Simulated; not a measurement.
**Cost against accuracy in the optics of KMgF3**

Aim: to see which settings the spectrum of KMgF3 depends on, and what each costs.

Program: an electronic-structure code. Level of theory: DFT, PBE, plane-wave PAW, default files, scalar-relativistic, independent-particle optical response without local fields. Results are calculated unless marked as measured.

## Step 1: Set-up

It takes space group Pm-3m (No. 221, cubic). Conventional cell: a = 3.986 Å, b = 3.986 Å, c = 3.986 Å, α = 90.00°, β = 90.00°, γ = 90.00°. Nearest to K lie 12 F at 2.82 Å. Mg has 6 F at 1.99 Å nearest. Nearest to F lie 2 Mg at 1.99 Å and 4 K at 2.82 Å. Farther neighbours and most contacts between anions are not listed.

## Step 2: Spectrum

The spectrum is a sum over vertical transitions between filled and empty bands at the fixed density, so many empty bands are needed.

input.yaml reads:

```yaml
crystal:
  lattice:
    - [3.9859, 0.0, 0.0]
    - [0.0, 3.9859, 0.0]
    - [0.0, 0.0, 3.9859]
  atoms:
    - { symbol: K, position: [0.5, 0.5, 0.5] }
    - { symbol: Mg, position: [0.0, 0.0, 0.0] }
    - { symbol: F, position: [0.0, 0.0, 0.5] }
    - { symbol: F, position: [0.0, 0.5, 0.0] }
    - { symbol: F, position: [0.5, 0.0, 0.0] }
kpoints:
  mp_grid: { grid: [6, 6, 6] }
scf:
  occupations: { method: fixed }
hamiltonian:
  xc: pbe
  pseudopotentials: { kind: paw }
output:
  optics:
    e_range: [0, 40]
    de: 0.05
    sigma: 0.15
    nscf_kmesh: { grid: [6, 6, 6] }
    bands: auto
```

On the command line:

```sh
> dft run input.yaml --threads 2 --pin off --max-ram 5120MiB --backend cpu --events-out ev --progress --plain --runs-dir out
```

Numbers of over 12 decimals in the logs are rounded to 6 here.

Output:

```text
[...]
Crystal: 5 atoms, lattice volume = 63.326 Å³
Basis set: ecut = 420 eV, 1237 PW (Γ)
Bands: 25, of which v1, the nominal top of the filled ones, is band 20 counted from 1 (19 counted from 0)
[...]
Space group: Pm-3m (ITA 221), of the structure as read, at distance tolerance 4.0e-5 Å
k-points: 20 of 216
[...]
preconditioner: auto → Resta (q_TF=auto, 2.527 Å⁻¹)  ε∞=2.9  [insulator: Δε(μ)=7.328 eV  Ē_g=19.232 eV  n_scr=18 (ndim 8)  ℏωp=26.4 eV  f_vac=0.032  ε∞_Penn≈2.9]
[...]
SCF 1 converged in 9 iterations: F = -5894.700264 eV  dr2 = 2.03e-12
[...]
SCF converged after 9 iterations
Free energy (F): -5894.700264 eV
[...]
Fermi energy:    2.851695 eV
[...]
(head of the table of spectra)
# eps_inf(xx yy zz) = 2.170403 2.170403 2.170403
# eps_inf_bands = all
# eps_inf_summed_bands(xx yy zz) = 2.143978 2.143978 2.143978
# eps_inf_completed(xx yy zz) = 2.170403 2.170403 2.170403
# k_sum = mesh_cells
# eps2_relative_error = 0.0004
# eps_inf_relative_error = 0.0038
# f_sum_n_eff(xx yy zz) = 24.681039 24.681039 24.681039 of n_electrons = 40.000000
# f_sum_n_eff_momentum_only(xx yy zz) = 19.442543 19.442543 19.442543
# n_bands = 89
# n_bands_set_by = photon_energy
# valid_up_to_ev = 56.381865
# evaluated_top_ev = 131.550000
# all_electron_strengths = true
# band_completion = completed
# lanczos_steps = 5
# wanted_up_to_ev = 38.365516
# change_inside_cells = 0.0002 (estimated)
```

Run time: 24 s. Hardware: 2 threads of Intel Xeon Platinum 8259CL at 2.50GHz (Skylake/Cascade Lake), shared host; peak memory 0.85 GiB.

Read-outs, printed or worked out from the files:

```
electronic dielectric constant ε∞, mean over x, y and z (by symmetry where fewer were run) : 2.170
absorption onset, first axis (α over 10⁴ cm⁻¹, or the direct gap if that lies higher)      : 7.655 eV
main peak of Im epsilon, first axis                                                        : 21.78 eV
centre of weight of the strongest loss peak in the window                                  : 25.87 eV
least direct gap on the mesh                                                               : 7.655 eV
bands summed                                                                               : 89
spectra valid up to                                                                        : 56.3819 eV
program's estimate of the k-sum error in Im epsilon                                        : 0.04 %
electrons in the f-sum                                                                     : 24.68
```

The Im ε, any direction has structure finer than the step of the table below, so its rows give means over 1 eV, whole bins alone (the curve runs from 0 to 40 eV). Peaks (eV: height): 11.5: 2.78, 13.0: 1.63, 16.3: 1.88, 17.8: 2.02, 20.0: 3.22, 21.8: 4.83, 23.4: 1.89.

The Im ε, any direction by photon energy; means over each step:

```
photon energy (eV)  Im ε, any direction
                 7               4.7e-4
                 8                0.277
                 9                0.565
                10                0.785
                11                 2.10
                12                 1.71
                13                 1.33
                14                0.680
                15                0.804
                16                 1.24
                17                 1.05
                18                 1.64
                19                 1.93
                20                 2.93
                21                 2.34
                22                 3.12
                23                 1.03
                24                0.883
                25                0.724
                26                0.631
                27                0.496
                28                0.419
                29                0.409
                30                0.539
                31                0.423
                32                0.309
                33                0.185
                34                0.194
                35                0.206
                36                0.203
                37                0.188
                38                0.192
                39                0.201
```

## Step 3: Strain, x -2.0 %

How does the response follow a deformation of the cell?

input.yaml, as its differences from that of step 2:

```diff
@@ -2,3 +2,3 @@
   lattice:
-    - [3.9859, 0.0, 0.0]
+    - [3.906182, 0.0, 0.0]
     - [0.0, 3.9859, 0.0]
```

Output:

```text
[...]
Crystal: 5 atoms, lattice volume = 62.059 Å³
Basis set: ecut = 420 eV, 1229 PW (Γ)
Bands: 25, of which v1, the nominal top of the filled ones, is band 20 counted from 1 (19 counted from 0)
[...]
k-points: 40 of 216
[...]
SCF 1 converged in 9 iterations: F = -5894.657458 eV  dr2 = 1.07e-12
[...]
SCF converged after 9 iterations
Free energy (F): -5894.657458 eV
[...]
Fermi energy:    3.051712 eV
[...]
(head of the table of spectra)
# eps_inf(xx yy zz) = 2.176939 2.183161 2.183161
# eps_inf_bands = all
# eps_inf_summed_bands(xx yy zz) = 2.150768 2.156957 2.156957
# eps_inf_completed(xx yy zz) = 2.176939 2.183161 2.183161
# k_sum = mesh_cells
# eps2_relative_error = 0.0003
# eps_inf_relative_error = 0.0038
# f_sum_n_eff(xx yy zz) = 24.843716 24.825166 24.825166 of n_electrons = 40.000000
# f_sum_n_eff_momentum_only(xx yy zz) = 19.483705 19.492986 19.492986
# n_bands = 89
# n_bands_set_by = photon_energy
# valid_up_to_ev = 56.945130
# evaluated_top_ev = 132.300000
# all_electron_strengths = true
# band_completion = completed
# lanczos_steps = 5
# wanted_up_to_ev = 38.755024
# change_inside_cells = 0.0002 (estimated)
```

Elapsed: 59 s, on 2 threads; peak memory 1.1 GiB.

Numbers from this step:

| Property | Result |
| --- | --- |
| electronic dielectric constant ε∞, mean over x, y and z (by symmetry where fewer were run) | 2.181 |
| absorption onset, first axis (α over 10⁴ cm⁻¹, or the direct gap if that lies higher) | 7.807 eV |
| main peak of Im epsilon, first axis | 21.85 eV |
| centre of weight of the strongest loss peak in the window | 26.10 eV |
| least direct gap on the mesh | 7.807 eV |
| spectra valid up to | 56.9451 eV |
| program's estimate of the k-sum error in Im epsilon | 0.03 % |
| electrons in the f-sum | 24.84 |

The atoms keep their fractional positions in the strained cell; they aren't relaxed.

ε∞ goes from 2.17 to 2.18, the least direct gap goes from 7.65 to 7.81 eV, the onset goes from 7.65 to 7.81 eV and the main peak goes from 21.8 to 21.9 eV, at 2.5 times the base run's time.

## Step 4: Bands of the ground state alone

Against step 2, at the same geometry, the band count changes.

How many empty bands does the window need?

input.yaml, as its differences from that of step 3:

```diff
@@ -2,3 +2,3 @@
   lattice:
-    - [3.906182, 0.0, 0.0]
+    - [3.9859, 0.0, 0.0]
     - [0.0, 3.9859, 0.0]
@@ -15,2 +15,3 @@
   occupations: { method: fixed }
+  n_extra_bands: 17
 hamiltonian:
@@ -24,2 +25,2 @@
     nscf_kmesh: { grid: [6, 6, 6] }
-    bands: auto
+    bands: scf
```

Output:

```text
[...]
Crystal: 5 atoms, lattice volume = 63.326 Å³
Basis set: ecut = 420 eV, 1237 PW (Γ)
Bands: 37, of which v1, the nominal top of the filled ones, is band 20 counted from 1 (19 counted from 0)
[...]
k-points: 20 of 216
[...]
SCF 1 converged in 10 iterations: F = -5894.700264 eV  dr2 = 1.34e-13
[...]
SCF converged after 10 iterations
Free energy (F): -5894.700264 eV
[...]
Fermi energy:    2.851694 eV
[...]
(head of the table of spectra)
# eps_inf(xx yy zz) = 2.007080 2.007080 2.007080
# eps_inf_bands = summed_by_request
# eps_inf_summed_bands(xx yy zz) = 2.007080 2.007080 2.007080
# k_sum = mesh_cells
# eps2_relative_error = 0.0010
# eps_inf_relative_error = 0.0037
# f_sum_n_eff(xx yy zz) = 14.047620 14.047620 14.047620 of n_electrons = 40.000000
# f_sum_n_eff_momentum_only(xx yy zz) = 13.827755 13.827755 13.827755
# n_bands = 37
# valid_up_to_ev = 22.305910
# loss_band_truncation_warned_of = loss_summed_bands_xx loss_summed_bands_yy loss_summed_bands_zz
# evaluated_top_ev = 96.800000
# all_electron_strengths = true
```

It took 11 s on 2 threads; peak memory 0.63 GiB.

This step gave:

```
electronic dielectric constant ε∞, mean over x, y and z (by symmetry where fewer were run) : 2.007
absorption onset, first axis (α over 10⁴ cm⁻¹, or the direct gap if that lies higher)      : 7.655 eV
main peak of Im epsilon, first axis                                                        : 21.78 eV
least direct gap on the mesh                                                               : 7.655 eV
bands summed                                                                               : 37
spectra valid up to                                                                        : 22.31 eV
program's estimate of the k-sum error in Im epsilon                                        : 0.1 %
electrons in the f-sum                                                                     : 14.05
```

The runs together. Im ε against photon energy; read off at these points:

```
photon energy (eV)  base run  bands of the ground state alone
               7.0         0                                0
               8.0     0.315                            0.315
               9.0     0.568                            0.568
              10.0     0.750                            0.750
              11.0      2.11                             2.11
              11.5      2.78                             2.78
              12.0      1.46                             1.46
              13.0      1.63                             1.63
              14.0     0.510                            0.510
              15.0     0.712                            0.712
              16.0      1.35                             1.35
              17.0     0.838                            0.838
              17.8      2.02                             2.02
              18.0      1.58                             1.58
              19.0      2.01                             2.01
              20.0      3.22                             3.22
              21.0      1.53                             1.53
              21.8      4.83                             4.83
              22.0      3.41                             3.41
              23.0     0.659                                -
              23.4      1.89                                -
              24.0     0.694                                -
              25.0     0.651                                -
              26.0     0.630                                -
              27.0     0.507                                -
              28.0     0.421                                -
              29.0     0.370                                -
              30.0     0.507                                -
              31.0     0.420                                -
              32.0     0.332                                -
              33.0     0.172                                -
              34.0     0.191                                -
              35.0      0.21                                -
              36.0     0.196                                -
              37.0     0.184                                -
              38.0     0.190                                -
              39.0     0.209                                -
              40.0     0.229                                -
```

ε∞ goes from 2.17 to 2.01, the least direct gap stays at 7.65 eV and the onset stays at 7.65 eV, in 44 % of the base run's time. This run lacks the estimate for the higher bands; the summed bands alone gave 2.14 in the other.

## Step 5: One more variant

In this try the input is made faulty on purpose, to show what that does.

input.yaml, as its differences from that of step 4:

```diff
@@ -15,3 +15,3 @@
   occupations: { method: fixed }
-  n_extra_bands: 17
+  max_iter: 100
 hamiltonian:
@@ -25,2 +25,4 @@
     nscf_kmesh: { grid: [6, 6, 6] }
-    bands: scf
+    bands: auto
+basis:
+  ecutrho_ratio: 1
```

Output:

```text
Warning: basis.ecutrho_ratio = 1 (ecutrho = 420 eV) is below the records' recommended 1680 eV
settings of this run that can trade accuracy for cost: basis.ecutrho_ratio < 4. Do not mix this run's numbers with those of runs without the same settings; the input reference describes each key
Warning: basis.ecutrho_ratio 1 (ecutrho = 420 eV, dense FFT grid 20×20×20): the grid does not resolve the core-correction charge of F (measure 0.16 e/Å^2.5); warned from 0.08. The energy and each atom's force then go with where the atoms sit on the grid: [figures from the program's tests cut] If this deck is also warned that a cutoff or its ratio is below what is recommended, mend that before anything below. First try basis.xc_grid, which is 1 on this run (the dense grid itself), where it is not refused (2, then 3). Above 1 the core-correction charge is laid on the exchange–correlation grid, and this warning is never given, whether or not the level is enough: [rest of the remark cut]
[...]
Crystal: 5 atoms, lattice volume = 63.326 Å³
Basis set: ecut = 420 eV, 1237 PW (Γ)
Bands: 25, of which v1, the nominal top of the filled ones, is band 20 counted from 1 (19 counted from 0)
Symmetry: 48 space group operations
[...]
k-points: 20 of 216
[...]
SCF iter   1: F=—  HF=-5895.614483 eV  |F-HF|=—  |Δ(HF+E_count)|=         —  Δρ=4.65e-3  dr2=6.20e-3  ethr=1.77e-3  ⟨swp⟩=4.5  Hψ=2128  notcnv=0  defer=32
[...]
SCF iter   8: F=-5895.615461 eV  HF=-5895.615461 eV  |F-HF|=3.64e-12  |Δ(HF+E_count)|=  2.90e-10  Δρ=1.05e-7  dr2=3.65e-12  ethr=1.00e-12  ⟨swp⟩=9.3  Hψ=2287  notcnv=0
SCF 1 converged in 8 iterations: F = -5895.615461 eV  dr2 = 3.65e-12
[...]
NSCF: frozen V_eff on 20 k-points
output.optics: what the bands over the 89 summed would add to eps1, eps2 and the energy-loss function is held between a lower and an upper bound (5 Lanczos steps). eps1, eps2 and their loss function (loss_summed_bands) are given on every row as the summed bands alone make them. Along an axis, on a row where the two bounds hold the loss function to about 1 % of the greater of itself and 0.5 % of |1/eps|, its cell (loss_completed) is given, with the completed eps1 and eps2 that it is formed of (a cell that is left empty reads nan in the table and null in the record). The two bounds hold it so along every axis on all 801 rows up to 40.000 eV. [rest of the remark cut]
SCF converged after 8 iterations
Free energy (F): -5895.615461 eV
[...]
Internal energy: -5895.615461 eV  (E = F + TS)
E sigma→0 (E₀):  -5895.615461 eV
Fermi energy:    2.835685 eV
[...]
--- Band table (eV; the first three rows and the last of 20) ---
  k-point 0: bands = [... 16 lower, 2.2147, 2.5159, 2.5159, 2.5159, 10.1964, 12.8849, 12.8849, 15.1371, ... 1 higher]
  k-point 1: bands = [... 16 lower, 2.1591, 2.2610, 2.4634, 2.4634, 10.6735, 13.1272, 13.1745, 15.2601, ... 1 higher]
  k-point 2: bands = [... 16 lower, 2.0427, 2.0427, 2.3609, 2.3609, 11.8377, 13.6394, 13.6515, 15.5442, ... 1 higher]
  k-point 19: bands = [... 16 lower, 1.7299, 2.8357, 2.8357, 2.8357, 13.3780, 13.3780, 13.3780, 16.8783, ... 1 higher]
[...]
```

Elapsed: 27 s, on 2 threads; peak memory 0.85 GiB; 52 s of CPU time.

In the SCF lines HF is the Harris–Foulkes energy and dr2 the Hartree energy of the density residual, in eV; the loop may stop once dr2 is under the threshold and the program's other checks hold. Hψ counts applications of the Hamiltonian.

The run finished. A setting was moved off its sound value on purpose, so it serves as a test and not as the result.

The fault put into the input: a density cutoff under four times the waves' (basis.ecutrho_ratio = 1).

The cure is to go back to the base run's input.

ε∞ goes from 2.17 to 2.16, the least direct gap goes from 7.65 to 7.68 eV, the onset goes from 7.65 to 7.68 eV and the main peak stays at 21.8 eV, at about the same cost.

The Im ε has structure finer than the step of the table below, so its rows give means over 2 eV, whole bins alone (the curve runs from 0 to 40 eV). Peaks (eV: height): sound run 11.5: 2.78, 13.0: 1.63, 16.3: 1.88, 17.8: 2.02, 20.0: 3.22, 21.8: 4.83, 23.4: 1.89; this run 11.5: 2.77, 13.1: 1.63, 16.3: 1.94, 17.8: 2.02, 20.0: 3.33, 21.8: 4.79, 23.4: 1.76.

The runs together. Table of Im ε by photon energy; means over each step:

```
photon energy (eV)  sound run  this run
                 6          0         0
                 8      0.269     0.261
                10      0.992     0.961
                12       1.78      1.76
                14      0.919     0.933
                16       1.00      1.01
                18       1.57      1.57
                20       2.55      2.54
                22       2.35      2.33
                24      0.968     0.965
                26      0.606     0.610
                28      0.417     0.419
                30      0.510     0.511
                32      0.289     0.294
                34      0.191     0.195
                36      0.204     0.207
                38      0.191     0.192
```

[end of part 1 of 2]

[Logs are printed without paths, hosts, clocks, repeated set-up lines and the standing remarks that a program may print on its own settings, such as how far it seeks lower states.]

[Hosts, paths, dates, database ids (printed as entryN), source tags and the programs' standing remarks are cut or masked in the printed files.]
